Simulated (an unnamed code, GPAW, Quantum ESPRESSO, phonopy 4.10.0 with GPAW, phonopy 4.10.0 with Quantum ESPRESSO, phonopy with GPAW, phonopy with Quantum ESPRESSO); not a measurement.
# PbSe (Clausthalite): what a setting does to phonons from forces

Which setting is enough for the force constants of PbSe (Clausthalite)?

Method: DFT PBE, plane waves, GBRV ultrasoft pseudopotentials (first level), in Quantum ESPRESSO 7.5.

Report form: the programs' logs are mostly left out.

### 1. The structure

It takes space group Fm-3m (No. 225, cubic). Conventional cell: a = 6.121 Å, b = 6.121 Å, c = 6.121 Å, α = 90.00°, β = 90.00°, γ = 90.00°. Nearest to Pb lie 6 Se at 3.06 Å. Se has 6 Pb at 3.06 Å nearest. Farther neighbours and most contacts between anions are not listed.

Structure file:

```cif
data_structure
_symmetry_space_group_name_H-M 'Fm-3m'
_symmetry_Int_Tables_number 225
_cell_length_a 6.1213
_cell_length_b 6.1213
_cell_length_c 6.1213
_cell_angle_alpha 90.000
_cell_angle_beta 90.000
_cell_angle_gamma 90.000
_cell_volume 229.37
loop_
_atom_site_label
_atom_site_type_symbol
_atom_site_symmetry_multiplicity
_atom_site_Wyckoff_symbol
_atom_site_fract_x
_atom_site_fract_y
_atom_site_fract_z
_atom_site_occupancy
Pb1 Pb 4 a 0.00000 0.00000 0.00000 1
Se1 Se 4 b 0.00000 0.50000 0.00000 1
```

### 2. A probe with smearing

A cheap run with smearing and empty bands tells whether the crystal has a gap, which sets the smearing width and the k meshes later on.

This step: DFT PBE, scalar-relativistic, plane waves, PAW; PAW set soft_1 (unnamed code).

The input, input.yaml:

```yaml
crystal:
  lattice:
    - [-3.06065, 0.0, 3.06065]
    - [0.0, 3.06065, 3.06065]
    - [-3.06065, 3.06065, 0.0]
  atoms:
    - { symbol: Pb, position: [0.0, 0.0, 0.0] }
    - { symbol: Se, position: [0.5, 0.5, 0.5] }
kpoints:
  mp_grid: { grid: [6, 6, 6] }
hamiltonian:
  xc: pbe
  pseudopotentials: { kind: paw, paw: { folder: soft_1 } }
scf:
  occupations: { method: gaussian, width: 0.1 }
output:
  forces: true
  stress: true
  eigenvalues: true
```

The run is started by

```sh
dft run input.yaml --threads 4 --pin off --max-ram 9216MiB --backend cpu --events-out ev --progress --plain --runs-dir out
```

Run time: 0.84 s. Hardware: 4 threads of Arm Neoverse V2, shared host; peak memory 0.31 GiB.

Numbers from this step:

| Quantity | Value |
| --- | --- |
| pressure | 2.377 GPa |
| volume per atom | 28.67 Å³ |
| gap on the k-mesh | 0.2954 eV |

A gap of 0.30 eV on this mesh is too small to trust, so smearing is kept; the start stands at 2.4 GPa.

### 3. Relaxing the cell, Quantum ESPRESSO PBE

A level has its own equilibrium cell, which is sought here; levels that aren't relaxed below take the first one's cell. Plane waves with GBRV ultrasoft potentials: the basis doesn't move with the atoms and converges with the cutoff.

This step: DFT PBE, plane waves, GBRV ultrasoft pseudopotentials (Quantum ESPRESSO 7.5).

The input, relax.py:

```python
import os
import numpy as np
from ase.io import read, write
from ase.calculators.espresso import Espresso, EspressoProfile
from ase.constraints import FixSymmetry
from ase.optimize import BFGS
from ase.filters import FrechetCellFilter

def calculator(label):
    return Espresso(profile=EspressoProfile(command='mpirun -n 4 pw.x -nk 4', pseudo_dir=os.path.abspath('pseudo')), directory=label,
                    pseudopotentials={'Pb': 'Pb.upf', 'Se': 'Se.upf'}, kpts=(8, 8, 8),
                    input_data=dict(ecutwfc=54.0, ecutrho=324.0, occupations='smearing', smearing='gaussian', degauss=0.002, conv_thr=1e-10,
                                    mixing_beta=0.7, electron_maxstep=200, tprnfor=True, tstress=True))

atoms = read('POSCAR')
atoms.set_constraint(FixSymmetry(atoms, symprec=1e-3))
atoms.calc = calculator('relax')
opt = BFGS(FrechetCellFilter(atoms), trajectory='relax.traj')
if not opt.run(fmax=0.002, steps=80):
    raise RuntimeError('relaxation not converged')
print('cell', atoms.cell.cellpar().round(4), 'volume per atom', round(atoms.get_volume() / len(atoms), 4))
```

The input, POSCAR:

```
Pb Se
 1.0000000000000000
    -3.0606499999999999    0.0000000000000000    3.0606499999999999
     0.0000000000000000    3.0606499999999999    3.0606499999999999
    -3.0606499999999999    3.0606499999999999    0.0000000000000000
 Pb  Se 
   1   1
Direct
 -0.0000000000000000  0.0000000000000000 -0.0000000000000000
  0.5000000000000000  0.5000000000000000  0.5000000000000000
```

The run is started by

```sh
python relax.py
```

Step by step:

| step | energy less that of the first step (eV) | volume (Å³) |
| --- | --- | --- |
| 1 | 0.0000 | 57.34 |
| 2 | -0.0066 | 57.85 |
| 3 | -0.0183 | 59.85 |
| 4 | -0.0183 | 59.96 |

| conventional cell, symmetrised | before | after | change |
| --- | --- | --- | --- |
| a (Å) | 6.121 | 6.213 | +1.5 % |
| b (Å) | 6.121 | 6.213 | +1.5 % |
| c (Å) | 6.121 | 6.213 | +1.5 % |
| volume (Å³/atom) | 28.67 | 29.98 | +4.6 % |

Final coordinates:

```
CELL_PARAMETERS angstrom
-3.10653 0.00000 3.10653
0.00000 3.10653 3.10653
-3.10653 3.10653 0.00000
ATOMIC_POSITIONS crystal
Pb 0.00000 0.00000 0.00000
Se 0.50000 0.50000 0.50000
```

Numbers from this step:

| Item | Value |
| --- | --- |
| volume per atom | 29.98 Å³ |

The cutoff is raised for this step, since the stress converges more slowly than the forces and a low one would shrink the cell.

### 4. Forces on displaced atoms, Quantum ESPRESSO PBE (own cell)

At the zone centre all cells move alike, so single atoms of the unit cell are moved, by 0.02 Å along the few directions that symmetry leaves unlike. A plane-wave run of another program serves as the yardstick of the series.

The input, forces.py:

```python
import os
import numpy as np
from ase.io import read, write
from ase.calculators.espresso import Espresso, EspressoProfile
from glob import glob

def calculator(label):
    return Espresso(profile=EspressoProfile(command='mpirun -n 4 pw.x -nk 4', pseudo_dir=os.path.abspath('pseudo')), directory=label,
                    pseudopotentials={'Pb': 'Pb.upf', 'Se': 'Se.upf'}, kpts=(8, 8, 8),
                    input_data=dict(ecutwfc=40.0, ecutrho=240.0, occupations='smearing', smearing='gaussian', degauss=0.002, conv_thr=1e-10,
                                    mixing_beta=0.7, electron_maxstep=200, tprnfor=True, tstress=False))

forces = []
for name in sorted(glob('POSCAR-*')):
    atoms = read(name, format='vasp')
    atoms.calc = calculator(name.replace('POSCAR', 'disp'))
    forces.append(atoms.get_forces())
    print(name, 'energy', round(atoms.get_potential_energy(), 6), 'eV  largest force', round(float(abs(forces[-1]).max()), 5), 'eV/A', flush=True)
np.save('forces.npy', np.array(forces))
```

The input, POSCAR:

```
Pb Se
 1.0000000000000000
    -3.1065279000000010    0.0000000000000000    3.1065279000000001
     0.0000000000000000    3.1065279000000015    3.1065279000000001
    -3.1065279000000010    3.1065279000000015    0.0000000000000000
 Pb  Se 
   1   1
Direct
 -0.0000000000000000  0.0000000000000000 -0.0000000000000000
  0.5000000000000000  0.4999999999999999  0.5000000000000000
```

The input, displace.py:

```python
import phonopy
from phonopy.interface.calculator import read_crystal_structure, write_supercells_with_displacements

cell, info = read_crystal_structure('POSCAR', interface_mode='vasp')
ph = phonopy.Phonopy(cell, supercell_matrix=[1, 1, 1], primitive_matrix='P')
ph.generate_displacements(distance=0.02)
write_supercells_with_displacements('vasp', ph.supercell, ph.supercells_with_displacements)
ph.save('phonopy_disp.yaml')
print(len(ph.supercells_with_displacements), 'displaced supercells of', len(ph.supercell), 'atoms')
```

The run is started by

```sh
python displace.py
python forces.py
```

The largest force component is 0.0020 eV/Å; forces this small want a tight SCF. The forces are taken at 40 Ry, well under the cutoff of the relaxation, so they carry a larger basis error.

### 5. Force constants by phonopy, Quantum ESPRESSO PBE (own cell)

Forces over shifts give the constants, symmetry fills in the rest, and the drift of the forces is removed so that the acoustic modes vanish at Γ.

The input, phonons.py:

```python
import numpy as np
import phonopy

ph = phonopy.load('phonopy_disp.yaml', produce_fc=False, is_nac=False)
f = np.load('forces.npy')
ph.forces = f - f.mean(axis=1, keepdims=True)
ph.produce_force_constants()
ph.symmetrize_force_constants()
ph.run_qpoints([[0, 0, 0]])
print('THz', np.round(ph.qpoints.frequencies[0], 3))
ph.set_irreps([0, 0, 0], degeneracy_tolerance=0.05)
ph.show_irreps()
```

The run is started by

```sh
python phonons.py
```

Numbers from this step:

```
highest optical zone-centre mode (no LO-TO term) : 25.75 cm⁻¹
lowest optical zone-centre mode                  : 25.75 cm⁻¹
```

No LO-TO term; unit eigenvectors of the mass-weighted matrix. Modes at Γ, with each element's share of the kinetic energy:

| mode | frequency (cm⁻¹) | symmetry | Pb % | Se % |
| --- | --- | --- | --- | --- |
| 1 | 0.0 | T1u | 72 | 28 |
| 2 | 0.0 | T1u | 72 | 28 |
| 3 | 0.0 | T1u | 72 | 28 |
| 4 | 25.8 | T1u | 28 | 72 |
| 5 | 25.8 | T1u | 28 | 72 |
| 6 | 25.8 | T1u | 28 | 72 |

Displacements in mode 6 (25.8 cm⁻¹), the largest set to 1:
```
Pb1  0.00  0.00 -0.38
Se2  0.00  0.00  1.00
```

The lowest optical mode at Γ lies at 26 cm⁻¹.

### 6. Forces on displaced atoms, basis dzp

Each added shell lets the density follow the moving atom better, at a higher cost. Atomic orbitals (dzp) on a grid make a smaller and less complete basis than plane waves.

This step: DFT PBE, scalar-relativistic, numerical atomic orbitals (dzp), GPAW PAW setups (GPAW 26.7.0).

The input, forces.py:

```python
import os
import numpy as np
from ase.io import read, write
from gpaw import GPAW, FermiDirac
from glob import glob
from ase.parallel import parprint, world

def calculator(label):
    return GPAW(mode='lcao', basis='dzp', h=0.14, xc='PBE', kpts={'size': (8, 8, 8), 'gamma': True},
                occupations=FermiDirac(0.01), convergence={'density': 1e-7}, maxiter=200, txt=label + '.txt')

forces = []
for name in sorted(glob('POSCAR-*')):
    atoms = read(name, format='vasp')
    atoms.calc = calculator(name.replace('POSCAR', 'disp'))
    forces.append(atoms.get_forces())
    parprint(name, 'energy', round(atoms.get_potential_energy(), 6), 'eV  largest force', round(float(abs(forces[-1]).max()), 5), 'eV/A', flush=True)
if world.rank == 0:
    np.save('forces.npy', np.array(forces))
```

POSCAR is that of step 4.

displace.py is that of step 4.

The run is started by

```sh
python displace.py
mpirun -n 4 gpaw python forces.py
```

The largest force components lie between 0.0062 and 0.011 eV/Å. Moving one of two atoms equals moving the other the opposite way, so to first order the two forces should match; they don't, which points to a grid ripple or an electronic state that jumps, and the modes from them can't be trusted. The forces don't sum to zero: up to 0.0050 eV/Å is left over, a ripple of the grid that the frequencies inherit.

### 7. From forces to phonons, basis dzp

phonons.py is that of step 5.

The run is started by

```sh
python phonons.py
```

The highest optical mode goes from 26 cm⁻¹ in the first run to 46 cm⁻¹ in the same cell.

### 8. The two compared: Quantum ESPRESSO PBE GBRV ultrasoft 40 (own cell) and GPAW PBE dzp

Both runs label their modes, so like is set beside like.

Worked out from the results:

| Item | Value |
| --- | --- |
| root-mean-square difference | 20.43 cm⁻¹ |
| largest difference | 20.43 cm⁻¹ |

Optical modes, paired by symmetry label. Frequencies side by side, by row:

| q (reciprocal lattice) | mode | Quantum ESPRESSO PBE GBRV ultrasoft 40 (own cell) (cm⁻¹) | GPAW PBE dzp (cm⁻¹) |
| --- | --- | --- | --- |
| 0 0 0 | 4 | 25.75 | 46.18 |
| 0 0 0 | 5 | 25.75 | 46.18 |
| 0 0 0 | 6 | 25.75 | 46.18 |

The largest difference on the solved modes is 20.4 cm⁻¹, 79 % of the first level's highest frequency, on a mode that goes from 26 to 46 cm⁻¹.

### 9. Forces on displaced atoms, basis sz(dzp)

Atomic orbitals (sz(dzp)) on a grid make a smaller and less complete basis than plane waves.

This step: DFT PBE, scalar-relativistic, numerical atomic orbitals (sz(dzp)), GPAW PAW setups (GPAW 26.7.0).

forces.py, as its differences from that of step 6:

```diff
@@ -8,3 +8,3 @@
 def calculator(label):
-    return GPAW(mode='lcao', basis='dzp', h=0.14, xc='PBE', kpts={'size': (8, 8, 8), 'gamma': True},
+    return GPAW(mode='lcao', basis='sz(dzp)', h=0.14, xc='PBE', kpts={'size': (8, 8, 8), 'gamma': True},
                 occupations=FermiDirac(0.01), convergence={'density': 1e-7}, maxiter=200, txt=label + '.txt')
```

POSCAR is that of step 6.

displace.py is that of step 6.

The run is started by

```sh
python displace.py
mpirun -n 4 gpaw python forces.py
```

The largest force components lie between 0.0086 and 0.014 eV/Å. Moving one of two atoms equals moving the other the opposite way, so to first order the two forces should match; they don't, which points to a grid ripple or an electronic state that jumps, and the modes from them can't be trusted. The forces don't sum to zero: up to 0.0049 eV/Å is left over, a ripple of the grid that the frequencies inherit.

### 10. Force constants by phonopy, basis sz(dzp)

phonons.py is that of step 7.

The run is started by

```sh
python phonons.py
```

The highest optical mode goes from 26 cm⁻¹ in the first run to 54 cm⁻¹ in the same cell.

### 11. The two compared: Quantum ESPRESSO PBE GBRV ultrasoft 40 (own cell) and GPAW PBE sz(dzp)

Worked out from the results:

```yaml
root_mean_square_difference: 28.33 cm⁻¹
largest_difference: 28.33 cm⁻¹
```

Optical modes, paired by symmetry label. Frequencies side by side, by row:

| q (reciprocal lattice) | mode | Quantum ESPRESSO PBE GBRV ultrasoft 40 (own cell) (cm⁻¹) | GPAW PBE sz(dzp) (cm⁻¹) |
| --- | --- | --- | --- |
| 0 0 0 | 4 | 25.75 | 54.08 |
| 0 0 0 | 5 | 25.75 | 54.08 |
| 0 0 0 | 6 | 25.75 | 54.08 |

The largest difference on the solved modes is 28.3 cm⁻¹, 110 % of the first level's highest frequency, on a mode that goes from 26 to 54 cm⁻¹.

### 12. Displaced cells, basis szp(dzp)

Atomic orbitals (szp(dzp)) on a grid make a smaller and less complete basis than plane waves.

This step: DFT PBE, scalar-relativistic, numerical atomic orbitals (szp(dzp)), GPAW PAW setups (GPAW 26.7.0).

forces.py, as its differences from that of step 9:

```diff
@@ -8,3 +8,3 @@
 def calculator(label):
-    return GPAW(mode='lcao', basis='sz(dzp)', h=0.14, xc='PBE', kpts={'size': (8, 8, 8), 'gamma': True},
+    return GPAW(mode='lcao', basis='szp(dzp)', h=0.14, xc='PBE', kpts={'size': (8, 8, 8), 'gamma': True},
                 occupations=FermiDirac(0.01), convergence={'density': 1e-7}, maxiter=200, txt=label + '.txt')
```

POSCAR is that of step 9.

displace.py is that of step 9.

The run is started by

```sh
python displace.py
mpirun -n 4 gpaw python forces.py
```

The largest force components lie between 0.0055 and 0.011 eV/Å. Moving one of two atoms equals moving the other the opposite way, so to first order the two forces should match; they don't, which points to a grid ripple or an electronic state that jumps, and the modes from them can't be trusted. The forces don't sum to zero: up to 0.0051 eV/Å is left over, a ripple of the grid that the frequencies inherit.

### 13. From forces to phonons, basis szp(dzp)

phonons.py is that of step 10.

The run is started by

```sh
python phonons.py
```

The highest optical mode goes from 26 cm⁻¹ in the first run to 43 cm⁻¹ in the same cell.

### 14. The two compared: Quantum ESPRESSO PBE GBRV ultrasoft 40 (own cell) and GPAW PBE szp(dzp)

Worked out from the results:

```yaml
root_mean_square_difference: 17.44 cm⁻¹
largest_difference: 17.44 cm⁻¹
```

Optical modes, paired by symmetry label. Frequencies side by side, by row:

| q (reciprocal lattice) | mode | Quantum ESPRESSO PBE GBRV ultrasoft 40 (own cell) (cm⁻¹) | GPAW PBE szp(dzp) (cm⁻¹) |
| --- | --- | --- | --- |
| 0 0 0 | 4 | 25.75 | 43.19 |
| 0 0 0 | 5 | 25.75 | 43.19 |
| 0 0 0 | 6 | 25.75 | 43.19 |

The largest difference on the solved modes is 17.4 cm⁻¹, 68 % of the first level's highest frequency, on a mode that goes from 26 to 43 cm⁻¹.

### 15. Displaced cells, basis dz(dzp)

Atomic orbitals (dz(dzp)) on a grid make a smaller and less complete basis than plane waves.

This step: DFT PBE, scalar-relativistic, numerical atomic orbitals (dz(dzp)), GPAW PAW setups (GPAW 26.7.0).

forces.py, as its differences from that of step 12:

```diff
@@ -8,3 +8,3 @@
 def calculator(label):
-    return GPAW(mode='lcao', basis='szp(dzp)', h=0.14, xc='PBE', kpts={'size': (8, 8, 8), 'gamma': True},
+    return GPAW(mode='lcao', basis='dz(dzp)', h=0.14, xc='PBE', kpts={'size': (8, 8, 8), 'gamma': True},
                 occupations=FermiDirac(0.01), convergence={'density': 1e-7}, maxiter=200, txt=label + '.txt')
```

POSCAR is that of step 12.

displace.py is that of step 12.

The run is started by

```sh
python displace.py
mpirun -n 4 gpaw python forces.py
```

The largest force components lie between 0.010 and 0.016 eV/Å. Moving one of two atoms equals moving the other the opposite way, so to first order the two forces should match; they don't, which points to a grid ripple or an electronic state that jumps, and the modes from them can't be trusted. The forces don't sum to zero: up to 0.0057 eV/Å is left over, a ripple of the grid that the frequencies inherit.

### 16. Force constants by phonopy, basis dz(dzp)

phonons.py is that of step 13.

The run is started by

```sh
python phonons.py
```

The highest optical mode goes from 26 cm⁻¹ in the first run to 59 cm⁻¹ in the same cell.

### 17. The two compared: Quantum ESPRESSO PBE GBRV ultrasoft 40 (own cell) and GPAW PBE dz(dzp)

Worked out from the results:

- root-mean-square difference: 33 cm⁻¹
- largest difference: 33 cm⁻¹

Optical modes, paired by symmetry label. Frequencies side by side, by row:

| q (reciprocal lattice) | mode | Quantum ESPRESSO PBE GBRV ultrasoft 40 (own cell) (cm⁻¹) | GPAW PBE dz(dzp) (cm⁻¹) |
| --- | --- | --- | --- |
| 0 0 0 | 4 | 25.75 | 58.75 |
| 0 0 0 | 5 | 25.75 | 58.75 |
| 0 0 0 | 6 | 25.75 | 58.75 |

The largest difference on the solved modes is 33.0 cm⁻¹, 128 % of the first level's highest frequency, on a mode that goes from 26 to 59 cm⁻¹.

### 18. All levels side by side

Results are set side by side.

Optical modes at the zone centre, no LO-TO term. Levels:

| level | volume (Å³/atom) | highest (cm⁻¹) | median (cm⁻¹) | lowest optical (cm⁻¹) | imaginary modes |
| --- | --- | --- | --- | --- | --- |
| Quantum ESPRESSO PBE GBRV ultrasoft 40 (own cell) | 29.98 | 25.8 | 25.8 | 25.8 | 0 |
| GPAW PBE dzp | 29.98 | 46.2 | 46.2 | 46.2 | 0 |
| GPAW PBE sz(dzp) | 29.98 | 54.1 | 54.1 | 54.1 | 0 |
| GPAW PBE szp(dzp) | 29.98 | 43.2 | 43.2 | 43.2 | 0 |
| GPAW PBE dz(dzp) | 29.98 | 58.8 | 58.8 | 58.8 | 0 |

The highest mode spans 25.8 to 58.8 cm⁻¹ over the rows.

### 19. Summary of results

```json
{
 "space group after relaxation": "Fm-3m",
 "highest and lowest optical mode, Quantum ESPRESSO PBE GBRV ultrasoft 40 (own cell)": "26 and 26 cm⁻¹",
 "highest and lowest optical mode, GPAW PBE dzp": "46 and 46 cm⁻¹",
 "highest and lowest optical mode, GPAW PBE sz(dzp)": "54 and 54 cm⁻¹",
 "highest and lowest optical mode, GPAW PBE szp(dzp)": "43 and 43 cm⁻¹",
 "highest and lowest optical mode, GPAW PBE dz(dzp)": "59 and 59 cm⁻¹",
 "highest optical zone-centre mode (no LO-TO term) (first level)": "25.8 cm⁻¹"
}
```

What this shows: No other member holds the modes within 1 cm⁻¹ of GPAW PBE dzp; the nearest moves one by 3.0 cm⁻¹, so the series doesn't show convergence. Against the plane-wave reference GPAW PBE dzp misses by 79 % of its highest frequency (root mean square), an offset that the series doesn't resolve (program, basis, potentials). With Quantum ESPRESSO PBE the optical modes of PbSe (Clausthalite) at the zone centre lie at 26 cm⁻¹, so it is stable at Γ. Without the LO-TO term the highest polar mode is the transverse one. No row of the table has an imaginary mode at the zone centre; other wavevectors were not solved. All members share one cell. These are harmonic frequencies at zero temperature: anharmonic shifts and linewidths and thermal expansion are left out. Spin-orbit coupling is left out, which can matter for the heavy elements here.

[Host names and launcher messages were left out of these logs when they were recorded.]

[Logs are printed without paths, hosts, clocks, repeated set-up lines and the standing remarks that a program may print on its own settings, such as how far it seeks lower states.]

[Hosts, paths, dates, database ids (printed as entryN), source tags and the programs' standing remarks are cut or masked in the printed files.]
